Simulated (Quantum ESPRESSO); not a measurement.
# Band extrema and thermoelectric coefficients of KF (Carobbiite), part 3 of 4

How do electrons and holes move in KF (Carobbiite)? Find the band edges, their curvature and the transport coefficients against doping.

Quantum ESPRESSO 7.5; DFT PBEsol, scalar-relativistic, plane waves, PseudoDojo norm-conserving pseudopotentials.

So far, gap on the ground-state mesh (eV): step 2 (a first look on a coarse mesh) 6.06.

## (4) Bands over the whole zone

A mesh of 22×22×22 points at fixed density shows where the extrema lie and feeds the interpolation.

The input, nscf.in:

```
 &control
  verbosity = 'high'
    calculation='nscf',
    prefix='x',
    outdir='./tmp',
    pseudo_dir='./pseudo',
 /
 &system
  nbnd = 16
    ibrav=0,
    nat=2,
    ntyp=2,
    ecutwfc=84.0,
    occupations='fixed',
 /
 &electrons
  diago_full_acc = .true.
  diago_thr_init = 1.0d-9
    conv_thr=1.0d-12,
    mixing_beta=0.7,
    electron_maxstep=100,
 /
ATOMIC_SPECIES
 K      39.0983  K.upf
 F      18.9984  F.upf
CELL_PARAMETERS angstrom
     0.000000000    2.671850000    2.671850000
     2.671850000    0.000000000    2.671850000
     2.671850000    2.671850000    0.000000000
ATOMIC_POSITIONS crystal
 K      0.000000000   0.000000000   0.000000000
 F      0.500000000   0.500000000   0.500000000
K_POINTS automatic
 22 22 22 0 0 0
```

Run with:

```bash
> OMP_NUM_THREADS=1 mpirun -n 8 pw.x -nk 8 -in nscf.in > nscf.out
```

The program printed:

```text
[banner, memory and clock lines left out]
Program PWSCF v.7.5

     Atomic positions and unit cell read from directory:
     ./tmp/x.save/

     Message from routine setup:
     using ibrav=0 with symmetry is DISCOURAGED, use correct ibrav instead

     G-vector sticks info

     bravais-lattice index     =            0
     lattice parameter (alat)  =       7.1405  a.u.
     unit-cell volume          =     257.4322 (a.u.)^3
     number of atoms/cell      =            2
     number of atomic types    =            2
     number of electrons       =        16.00
     number of Kohn-Sham states=           16
     kinetic-energy cutoff     =      84.0000  Ry
     charge density cutoff     =     336.0000  Ry
     Exchange-correlation= PBESOL
                           (   1   4  10   8   0   0   0)

     celldm(1)=   7.140456  celldm(2)=   0.000000  celldm(3)=   0.000000
     celldm(4)=   0.000000  celldm(5)=   0.000000  celldm(6)=   0.000000

     crystal axes: (cart. coord. in units of alat)
               a(1) = (   0.000000   0.707107   0.707107 )
               a(2) = (   0.707107   0.000000   0.707107 )
               a(3) = (   0.707107   0.707107   0.000000 )

     reciprocal axes: (cart. coord. in units 2 pi/alat)
               b(1) = ( -0.707107  0.707107  0.707107 )
               b(2) = (  0.707107 -0.707107  0.707107 )
               b(3) = (  0.707107  0.707107 -0.707107 )

     PseudoPot. # 1 for K  read from file:
     ./pseudo/K.upf
     Pseudo is Norm-conserving + core correction, Zval =  9.0
     Using radial grid of 2250 points,  6 beta functions with:
                l(1) =   0
                l(2) =   0
                l(3) =   1
                l(4) =   1
                l(5) =   2
                l(6) =   2

     PseudoPot. # 2 for F  read from file:
     ./pseudo/F.upf
     Pseudo is Norm-conserving + core correction, Zval =  7.0
     Using radial grid of  832 points,  5 beta functions with:
                l(1) =   0
                l(2) =   0
                l(3) =   1
                l(4) =   1
                l(5) =   2

     atomic species   valence    mass     pseudopotential
     K                 9.00    39.09830     K ( 1.00)
     F                 7.00    18.99840     F ( 1.00)

     48 Sym. Ops., with inversion, found

   Cartesian axes

     site n.     atom                  positions (alat units)
         1        K      tau(   1) = (   0.0000000   0.0000000   0.0000000  )
         2        F      tau(   2) = (   0.7071068   0.7071068   0.7071068  )

   Crystallographic axes

     site n.     atom                  positions (cryst. coord.)
         1        K      tau(   1) = (  0.0000000  0.0000000  0.0000000  )
         2        F      tau(   2) = (  0.5000000  0.5000000  0.5000000  )

     number of k points=   328
                       cart. coord. in units 2pi/alat
        k(    1) = (   0.0000000   0.0000000   0.0000000), wk =   0.0001878
        k(    2) = (   0.0321412   0.0321412  -0.0321412), wk =   0.0015026
        k(    3) = (   0.0642824   0.0642824  -0.0642824), wk =   0.0015026
        k(    4) = (   0.0964237   0.0964237  -0.0964237), wk =   0.0015026
        k(    5) = (   0.1285649   0.1285649  -0.1285649), wk =   0.0015026
        k(    6) = (   0.1607061   0.1607061  -0.1607061), wk =   0.0015026
        [...]

                       cryst. coord.
        k(    1) = (   0.0000000   0.0000000   0.0000000), wk =   0.0001878
        k(    2) = (   0.0000000   0.0000000   0.0454545), wk =   0.0015026
        k(    3) = (   0.0000000   0.0000000   0.0909091), wk =   0.0015026
        k(    4) = (  -0.0000000  -0.0000000   0.1363636), wk =   0.0015026
        k(    5) = (   0.0000000   0.0000000   0.1818182), wk =   0.0015026
        k(    6) = (  -0.0000000  -0.0000000   0.2272727), wk =   0.0015026
        [...]

     Dense  grid:    26717 G-vectors     FFT dimensions: (  45,  45,  45)

     Dynamical RAM for                 wfc:       0.82 MB

     Dynamical RAM for     wfc (w. buffer):       0.82 MB

     Dynamical RAM for           str. fact:       0.82 MB

     Dynamical RAM for           local pot:       0.00 MB

     Dynamical RAM for          nlocal pot:       1.58 MB

     Dynamical RAM for                qrad:       2.94 MB

     Dynamical RAM for          rho,v,vnew:       3.31 MB

     Dynamical RAM for           G-vectors:       1.73 MB

     Dynamical RAM for          h,s,v(r/c):       0.05 MB

     Dynamical RAM for          <psi|beta>:       0.01 MB

     Dynamical RAM for                 psi:       1.63 MB

     Dynamical RAM for                hpsi:       1.63 MB

     Dynamical RAM for      wfcinit/wfcrot:       1.64 MB

     The potential is recalculated from file :
     ./tmp/x.save/charge-density

     Starting wfcs are    9 randomized atomic wfcs +    7 random wfcs

     Band Structure Calculation
     Davidson diagonalization with overlap

     Computing kpt #:     1  of    41 on this pool

     Computing kpt #:     2  of    41 on this pool

     Computing kpt #:     3  of    41 on this pool

     Computing kpt #:     4  of    41 on this pool

     Computing kpt #:     5  of    41 on this pool

     Computing kpt #:     6  of    41 on this pool

     Computing kpt #:     7  of    41 on this pool

     Computing kpt #:     8  of    41 on this pool

     Computing kpt #:     9  of    41 on this pool

     Computing kpt #:    10  of    41 on this pool

     Computing kpt #:    11  of    41 on this pool

     Computing kpt #:    12  of    41 on this pool

     Computing kpt #:    13  of    41 on this pool

     Computing kpt #:    14  of    41 on this pool

     Computing kpt #:    15  of    41 on this pool

     Computing kpt #:    16  of    41 on this pool

[...]
Computing kpt #:    34  of    41 on this pool

     Computing kpt #:    35  of    41 on this pool

     Computing kpt #:    36  of    41 on this pool

     Computing kpt #:    37  of    41 on this pool

     Computing kpt #:    38  of    41 on this pool

     Computing kpt #:    39  of    41 on this pool

     Computing kpt #:    40  of    41 on this pool

     Computing kpt #:    41  of    41 on this pool

     ethr =  1.00E-09,  avg # of iterations = 33.2

     End of band structure calculation

          k = 0.0000 0.0000 0.0000 (  3383 PWs)   bands (ev):

   -24.5111 -17.0410  -7.8233  -7.8233  -7.8233   1.4352   1.4352   1.4352
     7.4975  12.0853  12.0853  12.0853  13.7154  13.7154  18.1126  25.6283

          k = 0.0321 0.0321-0.0321 (  3356 PWs)   bands (ev):

   -24.5092 -17.0428  -7.8291  -7.8241  -7.8241   1.4147   1.4277   1.4277
     7.5574  12.0442  12.1138  12.1138  13.7341  13.7341  18.2202  25.2193

          k = 0.0643 0.0643-0.0643 (  3368 PWs)   bands (ev):

   -24.5035 -17.0481  -7.8460  -7.8263  -7.8263   1.3561   1.4060   1.4060
     7.7327  11.9341  12.1976  12.1976  13.7899  13.7899  18.5217  24.5214

          k = 0.0964 0.0964-0.0964 (  3353 PWs)   bands (ev):

   -24.4945 -17.0565  -7.8725  -7.8298  -7.8298   1.2681   1.3720   1.3720
     8.0104  11.7866  12.3313  12.3313  13.8832  13.8832  18.9567  23.7109

     [... levels at further points cut ...]
          k =-0.7071 0.3214-0.0000 (  3348 PWs)   bands (ev):

   -24.3891 -17.0840  -8.2466  -8.1958  -7.9147   1.0316   1.2629   1.2838
    10.8608  11.3256  12.5670  14.7596  15.5710  16.2632  17.1586  17.5741

     highest occupied, lowest unoccupied level (ev):     1.4352    7.4975

     XML data file, pseudopotentials, collected wavefunctions
```

It took 35 s on 8 MPI ranks of Intel Xeon Platinum 8259CL at 2.50GHz (Skylake/Cascade Lake), shared host; peak memory 0.08 GiB.

Numbers from this step:

| Item | Value |
| --- | --- |
| gap on the band mesh | 6.062 eV |

## (5) Curvature at the band edges

The curvature is taken from levels at small steps around each extremum, in 13 directions and at two step lengths.

bands.in, as its differences from nscf.in of step 4:

```diff
@@ -2,3 +2,3 @@
   verbosity = 'high'
-    calculation='nscf',
+    calculation='bands',
     prefix='x',
@@ -32,3 +32,12 @@
  F      0.500000000   0.500000000   0.500000000
-K_POINTS automatic
- 22 22 22 0 0 0
+K_POINTS crystal
+ 159
+   0.000000000  0.000000000  0.000000000 1
+   0.000000000  0.003401905  0.003401905 1
+   0.003401905  0.000000000  0.003401905 1
+   0.003401905  0.003401905  0.000000000 1
+   0.002405510  0.002405510  0.004811020 1
+  -0.002405510  0.002405510  0.000000000 1
+   0.002405510  0.004811020  0.002405510 1
+  -0.002405510  0.000000000  0.002405510 1
+      [... 151 more points cut here ...]
```

Run with:

```bash
> OMP_NUM_THREADS=1 mpirun -n 8 pw.x -nk 8 -in bands.in > bands.out
```

The program printed:

```text
[banner, memory and clock lines left out]
Program PWSCF v.7.5

     Atomic positions and unit cell read from directory:
     ./tmp/x.save/

     Message from routine setup:
     using ibrav=0 with symmetry is DISCOURAGED, use correct ibrav instead

     G-vector sticks info

     bravais-lattice index     =            0
     lattice parameter (alat)  =       7.1405  a.u.
     unit-cell volume          =     257.4322 (a.u.)^3
     number of atoms/cell      =            2
     number of atomic types    =            2
     number of electrons       =        16.00
     number of Kohn-Sham states=           16
     kinetic-energy cutoff     =      84.0000  Ry
     charge density cutoff     =     336.0000  Ry
     Exchange-correlation= PBESOL
                           (   1   4  10   8   0   0   0)

     celldm(1)=   7.140456  celldm(2)=   0.000000  celldm(3)=   0.000000
     celldm(4)=   0.000000  celldm(5)=   0.000000  celldm(6)=   0.000000

     crystal axes: (cart. coord. in units of alat)
               a(1) = (   0.000000   0.707107   0.707107 )
               a(2) = (   0.707107   0.000000   0.707107 )
               a(3) = (   0.707107   0.707107   0.000000 )

     reciprocal axes: (cart. coord. in units 2 pi/alat)
               b(1) = ( -0.707107  0.707107  0.707107 )
               b(2) = (  0.707107 -0.707107  0.707107 )
               b(3) = (  0.707107  0.707107 -0.707107 )

     PseudoPot. # 1 for K  read from file:
     ./pseudo/K.upf
     Pseudo is Norm-conserving + core correction, Zval =  9.0
     Using radial grid of 2250 points,  6 beta functions with:
                l(1) =   0
                l(2) =   0
                l(3) =   1
                l(4) =   1
                l(5) =   2
                l(6) =   2

     PseudoPot. # 2 for F  read from file:
     ./pseudo/F.upf
     Pseudo is Norm-conserving + core correction, Zval =  7.0
     Using radial grid of  832 points,  5 beta functions with:
                l(1) =   0
                l(2) =   0
                l(3) =   1
                l(4) =   1
                l(5) =   2

     atomic species   valence    mass     pseudopotential
     K                 9.00    39.09830     K ( 1.00)
     F                 7.00    18.99840     F ( 1.00)

     48 Sym. Ops., with inversion, found

   Cartesian axes

     site n.     atom                  positions (alat units)
         1        K      tau(   1) = (   0.0000000   0.0000000   0.0000000  )
         2        F      tau(   2) = (   0.7071068   0.7071068   0.7071068  )

   Crystallographic axes

     site n.     atom                  positions (cryst. coord.)
         1        K      tau(   1) = (  0.0000000  0.0000000  0.0000000  )
         2        F      tau(   2) = (  0.5000000  0.5000000  0.5000000  )

     number of k points=   159
                       cart. coord. in units 2pi/alat
        k(    1) = (   0.0000000   0.0000000   0.0000000), wk =   0.0125786
        k(    2) = (   0.0048110  -0.0000000   0.0000000), wk =   0.0125786
        k(    3) = (  -0.0000000   0.0048110   0.0000000), wk =   0.0125786
        k(    4) = (  -0.0000000  -0.0000000   0.0048110), wk =   0.0125786
        k(    5) = (   0.0034019   0.0034019   0.0000000), wk =   0.0125786
        k(    6) = (   0.0034019  -0.0034019   0.0000000), wk =   0.0125786
        [...]

                       cryst. coord.
        k(    1) = (   0.0000000   0.0000000   0.0000000), wk =   0.0125786
        k(    2) = (  -0.0000000   0.0034019   0.0034019), wk =   0.0125786
        k(    3) = (   0.0034019  -0.0000000   0.0034019), wk =   0.0125786
        k(    4) = (   0.0034019   0.0034019  -0.0000000), wk =   0.0125786
        k(    5) = (   0.0024055   0.0024055   0.0048110), wk =   0.0125786
        k(    6) = (  -0.0024055   0.0024055  -0.0000000), wk =   0.0125786
        [...]

     Dense  grid:    26717 G-vectors     FFT dimensions: (  45,  45,  45)

     Dynamical RAM for                 wfc:       0.82 MB

     Dynamical RAM for     wfc (w. buffer):       0.82 MB

     Dynamical RAM for           str. fact:       0.82 MB

     Dynamical RAM for           local pot:       0.00 MB

     Dynamical RAM for          nlocal pot:       1.58 MB

     Dynamical RAM for                qrad:       2.94 MB

     Dynamical RAM for          rho,v,vnew:       3.31 MB

     Dynamical RAM for           G-vectors:       1.73 MB

     Dynamical RAM for          h,s,v(r/c):       0.05 MB

     Dynamical RAM for          <psi|beta>:       0.01 MB

     Dynamical RAM for                 psi:       1.63 MB

     Dynamical RAM for                hpsi:       1.63 MB

     Dynamical RAM for      wfcinit/wfcrot:       1.64 MB

     The potential is recalculated from file :
     ./tmp/x.save/charge-density

     Starting wfcs are    9 randomized atomic wfcs +    7 random wfcs

     Band Structure Calculation
     Davidson diagonalization with overlap

     Computing kpt #:     1  of    20 on this pool

     Computing kpt #:     2  of    20 on this pool

     Computing kpt #:     3  of    20 on this pool

     Computing kpt #:     4  of    20 on this pool

     Computing kpt #:     5  of    20 on this pool

     Computing kpt #:     6  of    20 on this pool

     Computing kpt #:     7  of    20 on this pool

     Computing kpt #:     8  of    20 on this pool
     c_bands:  1 eigenvalues not converged

     Computing kpt #:     9  of    20 on this pool

     Computing kpt #:    10  of    20 on this pool

     Computing kpt #:    11  of    20 on this pool

     Computing kpt #:    12  of    20 on this pool

     Computing kpt #:    13  of    20 on this pool

     Computing kpt #:    14  of    20 on this pool

     Computing kpt #:    15  of    20 on this pool

     Computing kpt #:    16  of    20 on this pool

     Computing kpt #:    17  of    20 on this pool

     Computing kpt #:    18  of    20 on this pool

     Computing kpt #:    19  of    20 on this pool
     c_bands:  1 eigenvalues not converged

     Computing kpt #:    20  of    20 on this pool

     ethr =  1.00E-09,  avg # of iterations = 59.7

     End of band structure calculation

          k = 0.0000 0.0000 0.0000 (  3383 PWs)   bands (ev):

   -24.5111 -17.0410  -7.8233  -7.8233  -7.8233   1.4352   1.4352   1.4352
     7.4975  12.0853  12.0853  12.0853  13.7154  13.7154  18.1126  25.6283

          k = 0.0048-0.0000 0.0000 (  3383 PWs)   bands (ev):

   -24.5111 -17.0410  -7.8233  -7.8233  -7.8233   1.4350   1.4352   1.4352
     7.4979  12.0848  12.0856  12.0856  13.7156  13.7156  18.1134  25.6179

          k =-0.0000 0.0048 0.0000 (  3383 PWs)   bands (ev):

   -24.5111 -17.0410  -7.8233  -7.8233  -7.8233   1.4350   1.4352   1.4352
     7.4979  12.0848  12.0856  12.0856  13.7156  13.7156  18.1134  25.6179

          k =-0.0000-0.0000 0.0048 (  3383 PWs)   bands (ev):

   -24.5111 -17.0410  -7.8233  -7.8233  -7.8233   1.4350   1.4352   1.4352
     7.4979  12.0848  12.0856  12.0856  13.7156  13.7156  18.1134  25.6179

     [... levels at further points cut ...]
          k =-0.6793-0.0278-0.0278 (  3332 PWs)   bands (ev):

   -24.3923 -17.0603  -8.3910  -8.0402  -8.0376   1.2219   1.3712   1.3757
     9.5951  11.6864  13.0708  14.9369  15.5268  15.5951  17.1472  18.8204

     XML data file, pseudopotentials, collected wavefunctions
```

Elapsed: 31 s, on 8 MPI ranks; peak memory 0.08 GiB.

Numbers from this step:

* gap: 6.062 eV
* least direct gap at the extrema: 6.062 eV

Principal masses from central differences at 0.008 and 0.03 1/Å; none where several bands meet, where no mass tensor could be fitted or where the gap at the point is too small for a parabola; 0.04 and 0.08 1/Å away from Γ, extrapolated to zero step, since the plane-wave count jumps with k. Band extrema:

| band | point | k1 | k2 | k3 | valleys in the zone | degeneracy | E - E_VBM (eV) | direct gap there (eV) | m1 (m_e) | m2 (m_e) | m3 (m_e) | DOS mass of one valley (m_e) | conductivity mass (m_e) | non-parabolicity (1/eV) |
| --- | --- | --- | --- | --- | --- | --- | --- | --- | --- | --- | --- | --- | --- | --- |
| conduction | Γ | 0 | 0 | 0 | 1 | 1 | 6.062 | 6.062 | 0.541 | 0.541 | 0.541 | 0.541 | 0.541 | - |
| valence | Γ | 0 | 0 | 0 | 1 | 3 | 0 | 6.062 | - | - | - | - | - | - |
| valence | X | 0 | -0.5 | -0.5 | 3 | 2 | -0.0551 | 8.187 | - | - | - | - | - | - |

Cartesian directions of the cell. Directional masses, by row:

| band | point | branch from the edge | offset from the edge (eV) | m along 100 (m_e) | m along 010 (m_e) | m along 001 (m_e) | m along 110 (m_e) | m along 101 (m_e) | m along 011 (m_e) | m along 111 (m_e) |
| --- | --- | --- | --- | --- | --- | --- | --- | --- | --- | --- |
| conduction | Γ | 1 | 0 | 0.541 | 0.541 | 0.541 | 0.541 | 0.541 | 0.541 | 0.541 |
| valence | Γ | 1 | 0 | 15.3 | 15.3 | 15.3 | 15.3 | 15.3 | 15.3 | 4.34 |
| valence | Γ | 2 | 0 | 15.3 | 15.3 | 15.3 | 3.2 | 3.2 | 3.2 | 4.34 |
| valence | Γ | 3 | 0 | 1.04 | 1.04 | 1.04 | 1.39 | 1.39 | 1.39 | 1.57 |
| valence | X | 1 | 0 | - | 7.27 | 7.27 | 13.6 | 13.6 | 3.71 | 5.47 |
| valence | X | 2 | 0 | - | 1.46 | 1.46 | 2.88 | 2.88 | 1.81 | 2.69 |

The band alignment (eV, zero at the valence-band maximum):

|  | energy (eV) |
| --- | --- |
| conduction Γ | 6.06 |
| valence Γ | 0.00 |
| valence Γ | 0.00 |
| valence Γ | 0.00 |
| valence X | -0.06 |
| valence X | -0.06 |

The refined gap is 6.062 eV, within a few meV of the value on the ground-state mesh. The valence top is threefold here, which spin–orbit coupling would split.

(Continued in part 4 of 4.)

[Launcher and loader lines and one remark on files are left out of these logs.]

[Logs are printed without paths, hosts, clocks, repeated set-up lines and the standing remarks that a program may print on its own settings, such as how far it seeks lower states.]

[Hosts, paths, dates, database ids (printed as entryN), source tags and the programs' standing remarks are cut or masked in the printed files.]
